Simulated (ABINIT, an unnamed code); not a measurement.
# SrAlSiH (P3m1): the self-energy step of ABINIT by different routes

Which options change the time, and which the result? The test case is SrAlSiH (P3m1).

Main program and level: ABINIT 10.8.3; LDA and many-body steps on it, plane waves.

## 1. The structure

Symmetry: P3m1, No. 156, trigonal system. The conventional cell has a = 4.229 Å, b = 4.229 Å, c = 4.965 Å, α = 90.00°, β = 90.00°, γ = 120.00°. Sr has 3 H at 2.50 Å and 3 Si at 3.29 Å nearest. Nearest to Al lie 1 H at 1.75 Å and 3 Si at 2.49 Å. Si has 3 Al at 2.49 Å and 3 Sr at 3.29 Å and 3 H at 3.30 Å nearest. Nearest to H lie 1 Al at 1.75 Å and 3 Sr at 2.50 Å. Farther neighbours are not listed.

The cell and positions are those that the Materials Project relaxed with its own functionals (PBE, PBE+U or r2SCAN), kept fixed.

## 2. Base

This step: ABINIT 10.8.3; G0W0 on LDA, plane waves, norm-conserving pseudopotentials.

The self-energy is evaluated for the states that the input lists, and the levels follow from it, in one-shot runs by the linearised quasiparticle equation.

run.abi

```
acell 3*1.0 Angstrom
rprim 
  4.229390707967 0.000000000008 0.000000000000
  -2.114695353990 3.662759795625 0.000000000000
  0.000000000000 0.000000000000 4.964784000000
ntypat 4
znucl 38 13 14 1
natom 4
typat 1 2 3 4
xred 
  0.000000000000 0.000000000000 0.000185000000
  0.666666666667 0.333333333333 0.460426000000
  0.333333333333 0.666666666667 0.554735000000
  0.666666666667 0.333333333333 0.107654000000
pp_dirpath "pseudos"
pseudos "Sr.upf, Al.upf, Si.upf, H.upf"
ecut 31
ngkpt 3 3 2
nshiftk 1
shiftk 0 0 0
kptopt 1
chksymbreak 0
istwfk *1
occopt 1
irdwfk 1
optdriver 4
nband 115
gwcalctyp 0
ecutsigx 31
symsigma 1
nkptgw 3
kptgw 
  0.0000000000 0.0000000000 0.5000000000
  0.3333333333 0.0000000000 0.0000000000
  0.0000000000 0.0000000000 0.0000000000
bdgw 
  7 11
  8 11
  8 12
ecuteps 5.6
irdscr 1
ppmodel 1
indata_prefix "in"
outdata_prefix "out"
tmpdata_prefix "tmp"
```

On the command line:

```
$ OMP_NUM_THREADS=1 mpirun -n 56 abinit run.abi > log
```

What it wrote:

```text
.Version 10.8.3 of ABINIT. v10.8.2 released Aug 2026.

 Symmetries : space group P3 m 1 (#156); Bravais hP (primitive hexag.)
[... echo of the input left out ...]
== DATASET  1 ==================================================================
-   mpi_nproc: 56, omp_nthreads: 1 (-1 if OMP is not activated)

--- !DatasetInfo
iteration_state: {dtset: 1, }
dimensions: {natom: 4, nkpt: 6, mband: 115, nsppol: 1, nspinor: 1, nspden: 1, mpw: 4308, }
cutoff_energies: {ecut:  31.0, pawecutdg:  -1.0, }
electrons: {nelect:   1.80000000E+01, charge:   0.00000000E+00, occopt:   1.00000000E+00, tsmear:   1.00000000E-02, }

 SIGMA: Calculation of the GW corrections

 Based on a program developped by R.W. Godby, V. Olevano, G. Onida, and L. Reining.
 Incorporated in ABINIT by V. Olevano, G.-M. Rignanese, and M. Torrent.
.Using double precision arithmetic ; gwpc =  8

[... cell and pseudopotentials left out ...]
--------------------------------------------------------------------------------

 ==== K-mesh for the wavefunctions ====
 Number of points in the irreducible wedge :     6
[... list of points left out ...]
 Together with  6 symmetry operations and time-reversal symmetry
 yields    18 points in the full Brillouin Zone.

 ==== Q-mesh for screening function ====
 Number of points in the irreducible wedge :     6
[... list of points left out ...]
 Together with  6 symmetry operations and time-reversal symmetry
 yields    18 points in the full Brillouin Zone.

 vcoul_init : cutoff-mode = AUXILIARY_FUNCTION
 q-points for optical limit:   1
     1)      0.000010    0.000020    0.000030
 setmesh: FFT mesh size selected  =    36x   36x   48
          total number of points  =        62208

 Number of electrons calculated from density =   18.0000; Expected =   18.0000
 average of density, n =  0.034681
 r_s =    1.9023
 omega_plasma =   17.9639 [eV]

 === KS Band Gaps ===
  >>>> For spin  1
   Minimum direct gap =   1.7238 [eV], located at k-point      :   0.0000  0.0000  0.5000
   Fundamental gap    =   0.8989 [eV], Top of valence bands at :   0.0000  0.0000  0.5000
                                       Bottom of conduction at :   0.3333  0.0000  0.0000
 SIGMA fundamental parameters:
 PLASMON POLE MODEL  1
 number of plane-waves for SigmaX                 4265
 number of plane-waves for SigmaC and W            339
 number of plane-waves for wavefunctions          4265
 number of bands                                   115
 number of independent spin polarizations            1
 number of spinorial components                      1
 number of k-points in IBZ                           6
 number of q-points in IBZ                           6
 number of symmetry operations                       6
 number of k-points in BZ                           18
 number of q-points in BZ                           18
 number of frequencies for dSigma/dE                 9
 frequency step for dSigma/dE [eV]                0.25
 number of omega for Sigma on real axis              0
 max omega for Sigma on real axis  [eV]           0.00
 zcut for avoiding poles [eV]                     0.10

 EPSILON^-1 parameters (SCR file):
 dimension of the eps^-1 matrix on file            339
 dimension of the eps^-1 matrix used               339
 number of plane-waves for wavefunctions          4265
 number of bands                                   115
 number of q-points in IBZ                           6
 number of frequencies                               2
 number of real frequencies                          1
 number of imag frequencies                          1

 matrix elements of self-energy operator (all in [eV])

 Perturbative Calculation

--- !SelfEnergy_ee
iteration_state: {dtset: 1, }
kpoint     : [   0.000,    0.000,    0.500, ]
spin       : 1
KS_gap     :    1.724
QP_gap     :    2.454
Delta_QP_KS:    0.731
data: !SigmaeeData |
     Band     E0 <VxcDFT>   SigX SigC(E0)      Z dSigC/dE  Sig(E)    E-E0       E
        7   5.307 -10.362 -12.055   1.127   0.754  -0.326 -10.789  -0.427   4.881
        8   5.307 -10.362 -12.055   1.127   0.754  -0.326 -10.789  -0.427   4.881
        9   5.592 -10.313 -11.668   0.897   0.760  -0.317 -10.661  -0.348   5.243
[...]
--- !SelfEnergy_ee
iteration_state: {dtset: 1, }
kpoint     : [   0.333,    0.000,    0.000, ]
spin       : 1
KS_gap     :    1.837
QP_gap     :    2.293
Delta_QP_KS:    0.456
data: !SigmaeeData |
     Band     E0 <VxcDFT>   SigX SigC(E0)      Z dSigC/dE  Sig(E)    E-E0       E
[...]
--- !SelfEnergy_ee
iteration_state: {dtset: 1, }
kpoint     : [   0.000,    0.000,    0.000, ]
spin       : 1
KS_gap     :    2.108
QP_gap     :    2.607
Delta_QP_KS:    0.499
data: !SigmaeeData |
     Band     E0 <VxcDFT>   SigX SigC(E0)      Z dSigC/dE  Sig(E)    E-E0       E
[...]
11   8.508  -9.456  -4.949  -4.212   0.760  -0.315  -9.231   0.225   8.732
       12   8.508  -9.456  -4.949  -4.212   0.760  -0.315  -9.231   0.225   8.732

== END DATASET(S) ==============================================================
================================================================================

 -outvars: echo values of variables after computation  --------
           etotal      0.0000000000E+00
            nband         115
             nkpt           6
          spgroup         156
 [... the other variables as echoed above ...]

 Calculation completed.
```

The job ended after 8.7 s (56 MPI ranks of Arm Neoverse N1, host not shared; peak memory 6.7 GiB; 7.8 min of CPU time).

This step gave:

- G0W0 gap on the points computed: 1.462 eV
- starting gap on the mesh: 0.8991 eV
- k of the valence top: 0, 0, 0.5
- k of the conduction bottom: 0.3333, 0, 0
- Z at the valence top: 0.76
- Z at the conduction bottom: 0.771
- least direct G0W0 gap on the computed points: 2.293 eV

The gap on the mesh goes from 0.90 eV to 1.46 eV, a correction of +0.56 eV.

## 3. Ranks (16 × 1)

run.abi is that of step 2.

On the command line:

```
$ OMP_NUM_THREADS=1 mpirun -n 16 abinit run.abi > log
```

What it wrote:

```text
.Version 10.8.3 of ABINIT. v10.8.2 released Aug 2026.

 Symmetries : space group P3 m 1 (#156); Bravais hP (primitive hexag.)
[... echo of the input left out ...]
== DATASET  1 ==================================================================
-   mpi_nproc: 16, omp_nthreads: 1 (-1 if OMP is not activated)

--- !DatasetInfo
iteration_state: {dtset: 1, }
dimensions: {natom: 4, nkpt: 6, mband: 115, nsppol: 1, nspinor: 1, nspden: 1, mpw: 4308, }
cutoff_energies: {ecut:  31.0, pawecutdg:  -1.0, }
[...]
Band     E0 <VxcDFT>   SigX SigC(E0)      Z dSigC/dE  Sig(E)    E-E0       E
[...]
11   8.508  -9.456  -4.949  -4.212   0.760  -0.315  -9.231   0.225   8.732
       12   8.508  -9.456  -4.949  -4.212   0.760  -0.315  -9.231   0.225   8.732

== END DATASET(S) ==============================================================
================================================================================

 -outvars: echo values of variables after computation  --------
           etotal      0.0000000000E+00
            nband         115
             nkpt           6
          spgroup         156
 [... the other variables as echoed above ...]

 Calculation completed.
```

It took 13 s on 16 MPI ranks; peak memory 2.1 GiB.

This step gave:

* G0W0 gap on the points computed: 1.462 eV
* starting gap on the mesh: 0.8991 eV
* k of the valence top: 0, 0, 0.5
* k of the conduction bottom: 0.3333, 0, 0
* least direct G0W0 gap on the computed points: 2.293 eV

Against G0W0 in ABINIT (3×3×2 mesh, 115 bands, screening to 152.4 eV, Godby-Needs plasmon pole), the gap moves by +0.000 eV.

## 4. Ranks (8 × 1)

run.abi is that of step 3.

On the command line:

```
$ OMP_NUM_THREADS=1 mpirun -n 8 abinit run.abi > log
```

What it wrote:

```text
.Version 10.8.3 of ABINIT. v10.8.2 released Aug 2026.

 Symmetries : space group P3 m 1 (#156); Bravais hP (primitive hexag.)
[... echo of the input left out ...]
== DATASET  1 ==================================================================
-   mpi_nproc: 8, omp_nthreads: 1 (-1 if OMP is not activated)

--- !DatasetInfo
iteration_state: {dtset: 1, }
dimensions: {natom: 4, nkpt: 6, mband: 115, nsppol: 1, nspinor: 1, nspden: 1, mpw: 4308, }
cutoff_energies: {ecut:  31.0, pawecutdg:  -1.0, }
[...]
Band     E0 <VxcDFT>   SigX SigC(E0)      Z dSigC/dE  Sig(E)    E-E0       E
[...]
11   8.508  -9.456  -4.949  -4.212   0.760  -0.315  -9.231   0.225   8.732
       12   8.508  -9.456  -4.949  -4.212   0.760  -0.315  -9.231   0.225   8.732

== END DATASET(S) ==============================================================
================================================================================

 -outvars: echo values of variables after computation  --------
           etotal      0.0000000000E+00
            nband         115
             nkpt           6
          spgroup         156
 [... the other variables as echoed above ...]

 Calculation completed.
```

It took 20 s on 8 MPI ranks; peak memory 1.2 GiB.

Numbers from this step:

* G0W0 gap on the points computed: 1.462 eV
* starting gap on the mesh: 0.8991 eV
* k of the valence top: 0, 0, 0.5
* k of the conduction bottom: 0.3333, 0, 0
* least direct G0W0 gap on the computed points: 2.293 eV

Against G0W0 in ABINIT (3×3×2 mesh, 115 bands, screening to 152.4 eV, Godby-Needs plasmon pole), the gap moves by +0.000 eV.

## 5. Ranks (4 × 1)

run.abi is that of step 4.

On the command line:

```
$ OMP_NUM_THREADS=1 mpirun -n 4 abinit run.abi > log
```

What it wrote:

```text
.Version 10.8.3 of ABINIT. v10.8.2 released Aug 2026.

 Symmetries : space group P3 m 1 (#156); Bravais hP (primitive hexag.)
[... echo of the input left out ...]
== DATASET  1 ==================================================================
-   mpi_nproc: 4, omp_nthreads: 1 (-1 if OMP is not activated)

--- !DatasetInfo
iteration_state: {dtset: 1, }
dimensions: {natom: 4, nkpt: 6, mband: 115, nsppol: 1, nspinor: 1, nspden: 1, mpw: 4308, }
cutoff_energies: {ecut:  31.0, pawecutdg:  -1.0, }
[...]
Band     E0 <VxcDFT>   SigX SigC(E0)      Z dSigC/dE  Sig(E)    E-E0       E
[...]
11   8.508  -9.456  -4.949  -4.212   0.760  -0.315  -9.231   0.225   8.732
       12   8.508  -9.456  -4.949  -4.212   0.760  -0.315  -9.231   0.225   8.732

== END DATASET(S) ==============================================================
================================================================================

 -outvars: echo values of variables after computation  --------
           etotal      0.0000000000E+00
            nband         115
             nkpt           6
          spgroup         156
 [... the other variables as echoed above ...]

 Calculation completed.
```

It took 34 s on 4 MPI ranks; peak memory 0.76 GiB; 2.3 min of CPU time.

Numbers from this step:

```yaml
g0w0_gap_on_the_points_computed: 1.462 eV
starting_gap_on_the_mesh: 0.8991 eV
k_of_the_valence_top: 0, 0, 0.5
k_of_the_conduction_bottom: 0.3333, 0, 0
least_direct_g0w0_gap_on_the_computed_points: 2.293 eV
```

Against G0W0 in ABINIT (3×3×2 mesh, 115 bands, screening to 152.4 eV, Godby-Needs plasmon pole), the gap moves by +0.000 eV.

## 6. Ranks (2 × 1)

run.abi is that of step 5.

On the command line:

```
$ OMP_NUM_THREADS=1 mpirun -n 2 abinit run.abi > log
```

What it wrote:

```text
.Version 10.8.3 of ABINIT. v10.8.2 released Aug 2026.

 Symmetries : space group P3 m 1 (#156); Bravais hP (primitive hexag.)
[... echo of the input left out ...]
== DATASET  1 ==================================================================
-   mpi_nproc: 2, omp_nthreads: 1 (-1 if OMP is not activated)

--- !DatasetInfo
iteration_state: {dtset: 1, }
dimensions: {natom: 4, nkpt: 6, mband: 115, nsppol: 1, nspinor: 1, nspden: 1, mpw: 4308, }
cutoff_energies: {ecut:  31.0, pawecutdg:  -1.0, }
[...]
Band     E0 <VxcDFT>   SigX SigC(E0)      Z dSigC/dE  Sig(E)    E-E0       E
[...]
11   8.508  -9.456  -4.949  -4.212   0.760  -0.315  -9.231   0.225   8.732
       12   8.508  -9.456  -4.949  -4.212   0.760  -0.315  -9.231   0.225   8.732

== END DATASET(S) ==============================================================
================================================================================

 -outvars: echo values of variables after computation  --------
           etotal      0.0000000000E+00
            nband         115
             nkpt           6
          spgroup         156
 [... the other variables as echoed above ...]

 Calculation completed.
```

It took 63 s on 2 MPI ranks; peak memory 0.52 GiB.

Numbers from this step:

```yaml
g0w0_gap_on_the_points_computed: 1.462 eV
starting_gap_on_the_mesh: 0.8991 eV
k_of_the_valence_top: 0, 0, 0.5
k_of_the_conduction_bottom: 0.3333, 0, 0
least_direct_g0w0_gap_on_the_computed_points: 2.293 eV
```

Against G0W0 in ABINIT (3×3×2 mesh, 115 bands, screening to 152.4 eV, Godby-Needs plasmon pole), the gap moves by +0.000 eV.

## 7. Ranks (1 × 1)

run.abi is that of step 6.

On the command line:

```
$ OMP_NUM_THREADS=1 abinit run.abi > log
```

What it wrote:

```text
.Version 10.8.3 of ABINIT. v10.8.2 released Aug 2026.

 Symmetries : space group P3 m 1 (#156); Bravais hP (primitive hexag.)
[... echo of the input left out ...]
== DATASET  1 ==================================================================
-   mpi_nproc: 1, omp_nthreads: 1 (-1 if OMP is not activated)

--- !DatasetInfo
iteration_state: {dtset: 1, }
dimensions: {natom: 4, nkpt: 6, mband: 115, nsppol: 1, nspinor: 1, nspden: 1, mpw: 4308, }
cutoff_energies: {ecut:  31.0, pawecutdg:  -1.0, }
[...]
Band     E0 <VxcDFT>   SigX SigC(E0)      Z dSigC/dE  Sig(E)    E-E0       E
[...]
11   8.508  -9.456  -4.949  -4.212   0.760  -0.315  -9.231   0.225   8.732
       12   8.508  -9.456  -4.949  -4.212   0.760  -0.315  -9.231   0.225   8.732

== END DATASET(S) ==============================================================
================================================================================

 -outvars: echo values of variables after computation  --------
           etotal      0.0000000000E+00
            nband         115
             nkpt           6
          spgroup         156
 [... the other variables as echoed above ...]

 Calculation completed.
```

It took 2 min on 1 MPI rank; peak memory 0.4 GiB.

Numbers from this step:

```
G0W0 gap on the points computed              : 1.462 eV
starting gap on the mesh                     : 0.8991 eV
k of the valence top                         : 0, 0, 0.5
k of the conduction bottom                   : 0.3333, 0, 0
least direct G0W0 gap on the computed points : 2.293 eV
```

Against G0W0 in ABINIT (3×3×2 mesh, 115 bands, screening to 152.4 eV, Godby-Needs plasmon pole), the gap moves by +0.000 eV.

## 8. Threads in place of ranks (14 × 4)

run.abi is that of step 7.

On the command line:

```
$ OMP_NUM_THREADS=4 mpirun -n 14 abinit run.abi > log
```

What it wrote:

```text
.Version 10.8.3 of ABINIT. v10.8.2 released Aug 2026.

 Symmetries : space group P3 m 1 (#156); Bravais hP (primitive hexag.)
[... echo of the input left out ...]
== DATASET  1 ==================================================================
-   mpi_nproc: 14, omp_nthreads: 4 (-1 if OMP is not activated)

--- !DatasetInfo
iteration_state: {dtset: 1, }
dimensions: {natom: 4, nkpt: 6, mband: 115, nsppol: 1, nspinor: 1, nspden: 1, mpw: 4308, }
cutoff_energies: {ecut:  31.0, pawecutdg:  -1.0, }
[...]
Band     E0 <VxcDFT>   SigX SigC(E0)      Z dSigC/dE  Sig(E)    E-E0       E
[...]
11   8.508  -9.456  -4.949  -4.212   0.760  -0.315  -9.231   0.225   8.732
       12   8.508  -9.456  -4.949  -4.212   0.760  -0.315  -9.231   0.225   8.732

== END DATASET(S) ==============================================================
================================================================================

 -outvars: echo values of variables after computation  --------
           etotal      0.0000000000E+00
            nband         115
             nkpt           6
          spgroup         156
 [... the other variables as echoed above ...]

 Calculation completed.
```

Run time: 8.7 s. Hardware: 14 MPI ranks; peak memory 1.9 GiB; 3.3 min of CPU time.

Numbers from this step:

| Quantity | Value |
| --- | --- |
| G0W0 gap on the points computed | 1.462 eV |
| starting gap on the mesh | 0.8991 eV |
| k of the valence top | 0, 0, 0.5 |
| k of the conduction bottom | 0.3333, 0, 0 |
| least direct G0W0 gap on the computed points | 2.293 eV |

Against G0W0 in ABINIT (3×3×2 mesh, 115 bands, screening to 152.4 eV, Godby-Needs plasmon pole), the gap moves by +0.000 eV.

## 9. No symmetry

Edit run.abi of step 8 so:

```diff
@@ -29,3 +29,3 @@
 ecutsigx 31
-symsigma 1
+symsigma 0
 nkptgw 3
```

On the command line:

```
$ OMP_NUM_THREADS=1 mpirun -n 56 abinit run.abi > log
```

What it wrote:

```text
.Version 10.8.3 of ABINIT. v10.8.2 released Aug 2026.

 Symmetries : space group P3 m 1 (#156); Bravais hP (primitive hexag.)
[... echo of the input left out ...]
== DATASET  1 ==================================================================
-   mpi_nproc: 56, omp_nthreads: 1 (-1 if OMP is not activated)

--- !DatasetInfo
iteration_state: {dtset: 1, }
dimensions: {natom: 4, nkpt: 6, mband: 115, nsppol: 1, nspinor: 1, nspden: 1, mpw: 4308, }
cutoff_energies: {ecut:  31.0, pawecutdg:  -1.0, }
[...]
Band     E0 <VxcDFT>   SigX SigC(E0)      Z dSigC/dE  Sig(E)    E-E0       E
[...]
11   8.508  -9.456  -4.949  -4.212   0.760  -0.315  -9.231   0.225   8.732
       12   8.508  -9.456  -4.949  -4.212   0.760  -0.315  -9.231   0.224   8.732

== END DATASET(S) ==============================================================
================================================================================

 -outvars: echo values of variables after computation  --------
           etotal      0.0000000000E+00
            nband         115
             nkpt           6
          spgroup         156
 [... the other variables as echoed above ...]

 Calculation completed.
```

The job ended after 13 s (56 MPI ranks; peak memory 6.8 GiB; 12 min of CPU time).

Numbers from this step:

```
G0W0 gap on the points computed              : 1.462 eV
starting gap on the mesh                     : 0.8991 eV
k of the valence top                         : 0, 0, 0.5
k of the conduction bottom                   : 0.3333, 0, 0
least direct G0W0 gap on the computed points : 2.294 eV
```

Against G0W0 in ABINIT (3×3×2 mesh, 115 bands, screening to 152.4 eV, Godby-Needs plasmon pole), the gap moves by +0.000 eV.

[end of part 1 of 2]

[Paths, hosts, dates, memory and timing lines, banners, echoed tables and standing remarks are left out of the program output.]

[Logs are printed without paths, hosts, clocks, repeated set-up lines and the standing remarks that a program may print on its own settings, such as how far it seeks lower states.]

[Runs of the session that timed out or met a known fault of the program may be left out.]

[Hosts, paths, dates, database ids (printed as entryN), source tags and the programs' standing remarks are cut or masked in the printed files.]

[G0W0 gaps are taken among the corrected bands and points alone; a level outside them can change the order at an edge.]

[Where the unnamed code stands beside ABINIT at settings called matched, ABINIT's density can come from a denser mesh and the files from another edition; pairs whose starting gaps differed by over 0.03 eV were left out, so agreement reads better than it is.]
